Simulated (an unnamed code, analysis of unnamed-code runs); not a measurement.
# V_Si-P_Si in Si (Fd-3m): charge-transition levels and formation energies

Aim: at which Fermi levels does V_Si-P_Si in Si (Fd-3m) change its charge? The model is a cell of 216 host atoms with 1 site emptied and 1 P put on a site of the host.

Method: place-levels on LDA runs: charge-transition levels and formation energies with image-charge correction and potential alignment at the atomic sites, in the unnamed code.

**What experiment says.**

For Si, diamond cubic (unstructured n-type silicon wafer, reference for black silicon, 300 K), “Enhanced near-infrared absorber: two-step fabricated structured black silicon and its device application” (2018, pmc:6179974) gives, by absorptance spectroscopy with Tauc analysis: band gap (indirect optical gap from Tauc plot of Kubelka-Munk function) 1.12 eV [Extrapolated Tauc tangent of Kubelka-Munk function at room temperature; phonon-assisted …].

### 1. The starting structure

The cell holds 215 atoms: 214 Si and 1 P. Its edges and angles: a = 16.206 Å, b = 16.206 Å, c = 16.206 Å, α = 90.0°, β = 90.0°, γ = 90.0°. It derives from Si (space group Fd-3m). Nearest the centre at fractional (0.417, 0.417, 0.417): Si106 at 2.34 Å, Si107 at 2.34 Å, Si108 at 2.34 Å, P105 at 2.34 Å, Si109 at 3.82 Å, Si110 at 3.82 Å, Si111 at 3.82 Å, Si40 at 3.82 Å.

Screening for the image-charge correction: ε∞ = 13.23, ε0 = 13.23, computed on the host (DFPT, PBEsol, on the LDA cell), and a cell off the functional's own equilibrium shifts the ionic part.

The cell's shortest repeat is 16.2 Å.

### 2. What was run first

A transition level is the Fermi level at which two charge states cost the same, so each charge needs its own total energy, at its own relaxed structure.

Random displacements of about 0.05 Å break the site symmetry at the start, so that the relaxation can reach a distorted minimum if there is one. Forces are taken at the zone centre alone. The cell holds 1 electron more than the neutral one, with a uniform background that keeps it neutral on the whole.

The sampling was tested on the host first: at the k-points planned (1x1x1 Gamma-centred) its energy lies 0.015 eV an atom from the dense-mesh value, under the bound of 0.02 eV set for this test; that bounds the host's error, not the defect's.

One state's input; the others differ in charge, spin, start and seed, and in occupations where the table says so.

qm1.relax_smeared/input.yaml

```yaml
crystal:
  lattice:
    - [5.40196384, 0.0, 0.0]
    - [0.0, 5.40196384, 0.0]
    - [0.0, 0.0, 5.40196384]
  atoms:
    - { symbol: Si, position: [0.0, 0.0, 0.0] }
    - { symbol: Si, position: [0.0, 0.5, 0.5] }
    - { symbol: Si, position: [0.5, 0.0, 0.5] }
    - { symbol: Si, position: [0.5, 0.5, 0.0] }
    - { symbol: Si, position: [0.25, 0.25, 0.25] }
    - { symbol: Si, position: [0.25, 0.75, 0.75] }
    - { symbol: Si, position: [0.75, 0.25, 0.75] }
    - { symbol: Si, position: [0.75, 0.75, 0.25] }
  supercell: [3, 3, 3]
  defects: [{ vacancy: 108 }, { substitution: { at: 104, symbol: P } }]
total_charge: -1
basis:
  ecutwfc: 420
  xc_grid: 2
hamiltonian:
  xc: lda
kpoints:
  mp_grid: { grid: [1, 1, 1] }
scf:
  occupations: { method: fermi_dirac, width: 0.01 }
  max_iter: 60
output:
  forces: true
  charged_corrections:
    epsilon: 13.23
    static_epsilon: 13.23
    defect_position: [0.416667, 0.416667, 0.416667]
relax:
  f_tol: 0.01
  max_steps: 80
  random_displacement: { amplitude: 0.05, seed: 8 }
checkpoint:
  write: "../qm1.relax_smeared.run"
  compress: false
  write_wavefunctions: true
  write_every: 100000
```

On the command line:

```console
dft run input.yaml --threads 4 --pin off --max-ram 18841MiB --backend cpu --events-out ev --progress --plain --runs-dir out
```

The run of this state that the levels use, under LDA:

qm1.point/input.yaml

```yaml
crystal:
  checkpoint: "../qm1.relax_smeared.run"
  host: checkpoint
total_charge: -1
basis:
  ecutwfc: 420
  xc_grid: 2
hamiltonian:
  xc: lda
kpoints:
  mp_grid: { grid: [1, 1, 1] }
scf:
  occupations: { method: fermi_dirac, width: 0.01 }
  max_iter: 60
output:
  forces: true
  eigenvalues: true
  charged_corrections:
    epsilon: 13.23
    static_epsilon: 13.23
    defect_position: [0.416667, 0.416667, 0.416667]
  eigenstates: { localisation: true }
  populations: true
  band_densities: [{ bands: [v1, v1] }, { bands: [c1, c1] }]
  write_density: true
  write_potential: true
  volumetric_format: npy
checkpoint:
  write: "../qm1.point.run"
  compress: false
  write_wavefunctions: false
  write_every: 100000
```

Relaxations under LDA at the zone centre alone; times on 4 threads of Arm Neoverse V2, shared host:

```
charge  moment (μB)  occupations    outcome  steps  largest displacement against the far atoms (Å)    time
     0            1  fermi-dirac  converged     11                                            0.53  24 min
    −1            0  fermi-dirac  converged     10                                            0.83  11 min
    −1            2  fermi-dirac  converged      8                                            0.39  19 min
```

Single points under LDA at the zone centre alone; times on 4 threads of Arm Neoverse V2, shared host:

```
charge  moment (μB)  occupations    outcome     time
     0            1  fermi-dirac  converged  5.1 min
    −1            0  fermi-dirac  converged  2.5 min
    −1            2  fermi-dirac  converged  5.9 min
```

Distances (Å) from the ideal centre to the nearest atoms after relaxation with LDA:

```csv
charge,moment (μB),1.,2.,3.,4.,5.,6.
−1,0,Si 1.56,Si 2.03,Si 2.03,P 2.28,Si 3.51,Si 3.52
−1,2,Si 1.97,Si 1.98,Si 1.99,P 2.25,Si 3.67,Si 3.67
0,1,Si 1.89,Si 1.90,Si 2.18,P 2.26,Si 3.52,Si 3.52
```

### 3. Placing the levels, LDA

A charged cell interacts with its images and the background, and its potential has another zero than the host's. place-levels removes the first by a point-charge model, screened by the static dielectric constant since the ions have relaxed around the charge, and the second by comparing potentials at atoms far from the defect.

The host is a run of the defect-free crystal in the same cutoffs, grids and k-points, so that basis and sampling errors cancel in part in the differences. The host is run in a cell of 8 atoms on a matching mesh. Its band edges are searched through the zone by a band path, so the gap is smaller than, or equal to, that on the mesh. Chemical potentials are energies per atom of Si (diamond) and P (black phosphorus), run with the same functional and cutoff.

levels.point.yaml

```yaml
host:
  run: host.point.run
states: [q0_M1.point.run, qm1.point.run, qm1_M2.point.run]
geometry_from:
  q0_M1.point.run: q0_M1.relax_smeared.run
  qm1.point.run: qm1.relax_smeared.run
  qm1_M2.point.run: qm1_M2.relax_smeared.run
chemical_potentials:
  Si:
    energy: -608.647425
    dataset: "<sha256 of the dataset>"
  P:
    energy: -725.958304
    dataset: <sha256 of the dataset>
epsilon: 13.23
static_epsilon: 13.23
vertical:
  - { from: qm1.point.run, to: qm1.point_neutral.run }
  - { from: qm1_M2.point.run, to: qm1_M2.point_neutral.run }
```

On the command line:

```console
dft place-levels levels.point.yaml -- --threads 4 --pin off --max-ram 18841MiB
```

Numbers of over 12 decimals in the logs are rounded to 6 here.

The program printed:

```text
[... repeated set-up lines and file paths are left out, and long positions are rounded to six places ...]
(0/-1) 0.382 eV above the valence edge, 0.053 eV under the conduction edge
formation energy of charge 0: +2.405 eV with the Fermi level at the valence edge
formation energy of charge -1: +2.786 eV with the Fermi level at the valence edge
vertical -1 to 0: no energy, since no alignment is typed
  the change from vertical[0].from (qm1.point.run) to vertical[0].to (qm1.point_neutral.run): by its potential at epsilon 13.23 it stands at 0.418 0.465 0.467, with an rms radius of about 6.9 Å (4.1 3.9 3.9 Å across the planes of the cell's vectors); [...]
vertical -1 to 0: no energy, since no alignment is typed
  the change from vertical[1].from (qm1_M2.point.run) to vertical[1].to (qm1_M2.point_neutral.run): by its spins about the atoms it stands at 0.441 0.458 0.457, with an rms radius of about 5.4 Å (3.2 3.1 3.1 Å across the planes of the cell's vectors); [...]
  edges by lda, gap 0.435 eV; the host is sampled to repeats of 16.21 Å
  the defect's cells are sampled to repeats of 16.21 Å, like sampling
  charge 0: +0.000 eV for its dipole among its images, +0.000 omitted
  charge -1: -130964.1697 eV with its correction of +0.146 eV, at epsilon 13.23, aligned at sites: -0.0507 eV, mean over 93 atomic sites at or beyond 8.10 Å from the defect at [0.4167, 0.4167, 0.4167], with +0.000000 for the charge's moments and without [...]
  charge -1: states[2] (qm1_M2.point.run) stands 0.217 eV higher, with a moment of 2.00 μB against 0.00
  of states[0] (q0_M1.point.run): its only k-point is the zone centre, where a defect's energies can be off by tenths of an eV or more: see "From the zone centre to a mesh" in the quickstart; [...]
  of states[1] (qm1.point.run): it parts from the run at its places by a charge that spreads by about 4.1 Å along one vector (2.8 Å or more is wide), by its potential at epsilon 13.23, taken for that of held ions (one typed too small widens it), where the [...]
  of states[2] (qm1_M2.point.run): it parts from the run at its places by a charge that spreads by about 3.2 Å along one vector (2.8 Å or more is wide), by the spins about the atoms, where the cell does not tell a trapped carrier from a band state. [...]
  of vertical[0].from (qm1.point.run): its only k-point is the zone centre, where a defect's energies can be off by tenths of an eV or more: see "From the zone centre to a mesh" in the quickstart; [...]
  of vertical[0].to (qm1.point_neutral.run): its only k-point is the zone centre, where a defect's energies can be off by tenths of an eV or more: see "From the zone centre to a mesh" in the quickstart; [...]
  of vertical[1].from (qm1_M2.point.run): its only k-point is the zone centre, where a defect's energies can be off by tenths of an eV or more: see "From the zone centre to a mesh" in the quickstart; [...]
  vertical[1].to (qm1_M2.point_neutral.run): levels filled in part (TS 0.013 eV): its energy is of no whole electron's
  of vertical[1].to (qm1_M2.point_neutral.run): its only k-point is the zone centre, where a defect's energies can be off by tenths of an eV or more: see "From the zone centre to a mesh" in the quickstart; [...]
```

Wall time 0.74 s (4 threads of Arm Neoverse V2, shared host).

Levels between the charges placed, in eV above the valence top:

|  | gap (eV) | (0/−1) |
| --- | --- | --- |
| LDA | 0.44 | 0.38 |

Corrections by state:

| charge | moment (μB) | image terms and alignment (eV) | band filling (eV) | ε used | over the lowest of its charge, as the program ranks them, band filling apart (eV) |
| --- | --- | --- | --- | --- | --- |
| 0 | 1.0 | 0.000 | - | - | 0.000 |
| −1 | 0.0 | 0.146 | - | 13.23 | 0.000 |
| −1 | 2.0 | 0.149 | - | 13.23 | 0.217 |

The charged structures listed were also run neutral, and place-levels reads from each pair, by the potential or the spins, how wide the charge is by which they differ; that can be the carrier of either run.

```csv
charge,rms radius (Å),spread where it is widest against the cell (Å),wide from (Å),reading
−1,6.9,4.09,2.81,wide
```

The neutral runs of these pairs need not share the spin of the lowest neutral state, and very wide values only mean spread over the cell.

From the program's caveats on the states, each cut to its opening words:

- charge 0 (1 μB), −1, −1 (2 μB): its only k-point is the zone centre, where a defect's energies can be off by tenths of an eV or more
- charge 0 (1 μB): its displacements don't fall off away from the defect: farther atoms stand 0.016 Å off the host's places
- charge −1: it parts from the run at its places by a charge that spreads by about 4.1 Å along one vector (2.8 Å or more is wide), by its potential at epsilon 13.23, taken [...]
- charge −1: its displacements don't fall off away from the defect: farther atoms stand 0.018 Å off the host's places
- charge −1 (2 μB): it parts from the run at its places by a charge that spreads by about 3.2 Å along one vector (2.8 Å or more is wide), by the spins about the atoms, where the [...]
- charge −1 (2 μB): its displacements don't fall off away from the defect: farther atoms stand 0.011 Å off the host's places

Formation energies (eV), elemental references (Δμ(Si) = 0.00 eV, Δμ(P) = 0.00 eV):

| charge | Fermi level at the valence top | at the conduction bottom |
| --- | --- | --- |
| 0 | 2.40 | 2.40 |
| −1 | 2.79 | 2.35 |

### 4. Results

```yaml
gap_of_the_host: 0.44 eV (LDA)
level_0_minus_1: 0.38 eV above the valence top
lowest_of_the_charges_placed_just_above_the_valence_top_0p02_ev: 0
lowest_of_the_charges_placed_just_below_the_conduction_bottom_0p02_ev: −1
lowest_formation_energy_at_mid_gap_of_the_charges_run_elemental_references: 2.40 eV
```

**Reading.** Of the charges placed (−1 and 0), the lowest changes at 0.38 eV (0/−1) above the valence top, in a gap of 0.44 eV. (0/−1) lies nearer to a band edge than the share of the finite-size correction in it (0.15 eV), and that correction holds for a localised charge alone. (0/−1) lies 0.05 eV from a band edge, less than the doubt on such levels. Charges above 0 and below −1 were not placed, so these runs say nothing of levels that involve them. States placed: 0 at 1 μB; −1 at 0 μB and 2 μB. Other spin states or structures, where not listed, weren't placed. P is taken at its element; compounds, which aren't counted here, bound the chemical potentials and would shift these formation energies. Keep in mind: LDA makes the gap too small and tends to spread out bound carriers.

Computed beside measured:

| quantity | measured | LDA |
| --- | --- | --- |
| band gap (least gap of the host) (eV) | 1.12 | 0.44 (-0.68 eV) |

Measured values from pmc:6179974 (2018).

Verdict: The band gap is off by -0.68 eV: a clear miss. Local and semilocal functionals usually give gaps below the measured ones. An optical gap can lie under the band gap by the exciton's binding. Zero-point and thermal motion shift the measured gap.

[Logs are printed without paths, hosts, clocks, repeated set-up lines and the standing remarks that a program may print on its own settings, such as how far it seeks lower states.]

[Hosts, paths, dates, database ids (printed as entryN), source tags and the programs' standing remarks are cut or masked in the printed files.]

[Where a table of states has a column of steps, it counts the stored structures, which are thinned; the runs took as many ionic steps or more.]

[A defect's name tells the site on which it was built; relaxed atoms can leave that site.]

[For some hosts the program warned that the k-mesh of the response run may be too coarse for force constants and the static dielectric constant; such warnings are not shown here.]
